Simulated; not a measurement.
## Cr2O3 (Eskolaite): exchange against the Hubbard U, a fit and a prediction

How does one exchange coupling of Cr2O3 (Eskolaite) follow the Hubbard U? One row of the series is withheld as a test of the fit.

Main program and level: unnamed code; PBEsol with U = 3.5 eV on Cr d; plane-wave spin-polarised DFT, collinear, default PAW files, exchange couplings from one run's states.

In doubt: couplings from runs with rigid moments are approximate, which bears on exchange couplings and what follows from them; warnings of the run leave room for a lower electronic state (in some of the runs), so energies may not be the lowest and differences between runs may mislead.

## Step 1: Set-up

The structure is trigonal, space group R-3c (No. 167). Conventional cell: a = 4.957 Å, b = 4.957 Å, c = 13.592 Å, α = 90.00°, β = 90.00°, γ = 120.00°. Cr has 6 O at 1.96 to 2.01 Å nearest. Nearest to O lie 4 Cr at 1.96 to 2.01 Å. Farther neighbours and most contacts between anions are not listed.

## Step 2: The reference run

input.yaml

```yaml
crystal:
  lattice:
    - [2.4785, 1.4309626422, 4.5307666667]
    - [-2.4785, 1.4309626422, 4.5307666667]
    - [0.0, -2.8619252844, 4.5307666667]
  atoms:
    - { symbol: Cr, position: [0.34748, 0.34748, 0.34748], spin: 2.4 }
    - { symbol: Cr, position: [0.15252, 0.15252, 0.15252], spin: -2.4 }
    - { symbol: Cr, position: [0.65252, 0.65252, 0.65252], spin: -2.4 }
    - { symbol: Cr, position: [0.84748, 0.84748, 0.84748], spin: 2.4 }
    - { symbol: O, position: [0.5558, 0.9442, 0.25] }
    - { symbol: O, position: [0.25, 0.5558, 0.9442] }
    - { symbol: O, position: [0.9442, 0.25, 0.5558] }
    - { symbol: O, position: [0.4442, 0.0558, 0.75] }
    - { symbol: O, position: [0.75, 0.4442, 0.0558] }
    - { symbol: O, position: [0.0558, 0.75, 0.4442] }
magnetization:
  spin_polarized: true
kpoints:
  mp_grid: { grid: [8, 8, 8] }
  band_path:
    path:
      - [0.0, 0.0, 0.0]
      - [-0.5, -0.5, -0.5]
      - [-0.5, -0.2331667117, -0.7668332883]
      - [-0.2331667117, 0.2331667117, -0.5]
      - [0.0, 0.0, -0.5]
      - [0.0, 0.0, 0.0]
      - [0.0, 0.3665833558, -0.3665833558]
    npoints: 11
hamiltonian:
  xc: pbesol
  hubbard:
    sites: [{ species: Cr, l: d, u_eff: 3.5, starting_ns: occupation_matrices }]
    projectors: ortho-atomic
scf:
  occupations: { method: fermi_dirac, width: 0.02 }
  lower_state_search: "off"
output:
  write_bands: true
  eigenstates:
    nscf_kmesh: { grid: [8, 8, 8] }
    top_band: c92
    exchange_couplings: { magnetic: [{ species: Cr }], moments: rigid }
checkpoint:
  read: ground.run
```

Launch:

```
dft run input.yaml --threads 8 --pin off --max-ram 15360MiB --backend cpu --events-out ev --progress --plain --runs-dir out
```

Numbers of over 12 decimals in the logs are rounded to 6 here.

Log:

```text
[...]
k-point 1 ↑: bands = [... 42 lower, 10.3794, 10.8633, 10.9468, 11.0297, 14.1887, 14.2537, 15.3895, 15.4226, ... 11 higher]
  k-point 2 ↑: bands = [... 42 lower, 10.3465, 10.7616, 10.9865, 11.1320, 14.2264, 14.4188, 15.2810, 15.3112, ... 11 higher]
  k-point 64 ↓: bands = [... 42 lower, 10.6437, 10.6437, 10.6437, 10.6437, 14.5973, 14.5973, 14.5973, 14.5973, ... 11 higher]
Occupation matrices written to <dir>
[key lines of the parts left out:]
SCF converged after 12 iterations
Magnetization: 0.0000 μB (46.0000 up, 46.0000 down)
Free energy (F): -16758.104302 eV
Fermi energy:    12.607695 eV
```

Elapsed: 81 s, on 8 threads of Arm Neoverse V2, shared host; peak memory 1.9 GiB; 10 min of CPU time.

The state is antiferromagnetic, the couplings are taken by the formula for rigid moments, and E = −Σ J_ij e_i·e_j over ordered pairs of unit vectors. The series follows the Cr–Cr pairs at 2.65 Å that are the strongest in this run. The other runs read the same saved state with another U_eff and converge it again.

## Step 3: The series

| U (eV) | J (meV) | mean-field temperature (K) | largest moment (μB) | cheapest rotation on the mesh | gap |
| --- | --- | --- | --- | --- | --- |
| 0 | -14.78 | 502 | 2.22 | not negative | open |
| 2.1 | ? | ? | ? | ? | ? |
| 3.5 | -6.069 | 243 | 2.40 | not negative | open |
| 4.9 | -4.043 | 186 | 2.44 | not negative | open |

The cheapest rotation is the lowest energy of a small turn of the moments; a negative one marks a state that is not the lowest by its couplings. Wanted: J at U = 2.1 eV.

## Step 4: The fit

As a first guess: antiferromagnetic exchange by virtual hops, direct or through an anion, goes as t²/(U + Δ) in its simplest form, with a hopping t and an offset Δ that U does not change. Then 1/|J| is a straight line in U: 1/|J| = a + b U.

| x = U | y = 1/\|J\| | x − x̄ | y − ȳ | fit |
| --- | --- | --- | --- | --- |
| 0 | 0.06766 | -2.80 | -0.0923 | 0.06205 |
| 3.5 | 0.1648 | 0.700 | 0.00485 | 0.1844 |
| 4.9 | 0.2473 | 2.1 | 0.0874 | 0.2333 |

With x̄ = 2.800 and ȳ = 0.1599, least squares gives b = Σ(x − x̄)(y − ȳ)/Σ(x − x̄)² = 0.03495 and a = ȳ − b x̄ = 0.06205. At x = 2.1 the line gives y = 0.1355, so J = -7.38 meV.

## Step 5: Summary of results

| Item | Value |
| --- | --- |
| J predicted by the fit | -7.38 meV |
| J of the withheld run | -8.89 meV |
| mean-field temperature of the withheld run | 323 K |
| largest moment of the withheld run | 2.35 μB |
| its cheapest rotation and gap | not negative, open |

In words: The fit predicts -7.38 meV, and the withheld run gave -8.89 meV: a miss of 17 %. The line holds the rows used within 11 % of J, so the simple law is only rough over this range. No offset Δ is read from this fit. In 1 of the 4 runs the program gave no Tyablikov temperature (mean unsettled). At constrained moments the reference run gives -5.83 meV for these pairs.

To bear in mind: Couplings at rigid moments can miss size and sign. Temperatures are mean-field values for classical spins, which lie above the model's own transition. Against total energies, these couplings put the other orders at 31 meV («antiferro ++−−», self-consistent 34), 30 meV («ferro ++++», self-consistent 35), 34 meV («antiferro q=(0,1/2,1/2) +−−+−++−», self-consistent 37) and 35 meV («antiferro q=(0,0,1/2) +−+−+−+−», self-consistent 40) a magnetic atom above «antiferro +−−+» (free energies at a smearing of 0.02 eV; pairs out to 7.9 Å, the last 1 Å of which moves the sums by up to 0.41 meV; q in fractions of the reciprocal vectors of the smallest cell). The cell is a database entry; whether it is the phase that this substance takes at low temperature was not checked, so the results belong to this structure alone. The program's own search for lower states was off in the run that this rests on.

[Logs and program files are shortened in this print: banners, set-up blocks, solver, clock and traceback lines can be left out without a mark of their own.]

[Logs are printed without paths, hosts, clocks, repeated set-up lines and the standing remarks that a program may print on its own settings, such as how far it seeks lower states.]

[Hosts, paths, dates, database ids (printed as entryN), source tags and the programs' standing remarks are cut or masked in the printed files.]

[Where a cell is said to come from a database of computed structures, the database is the Materials Project.]
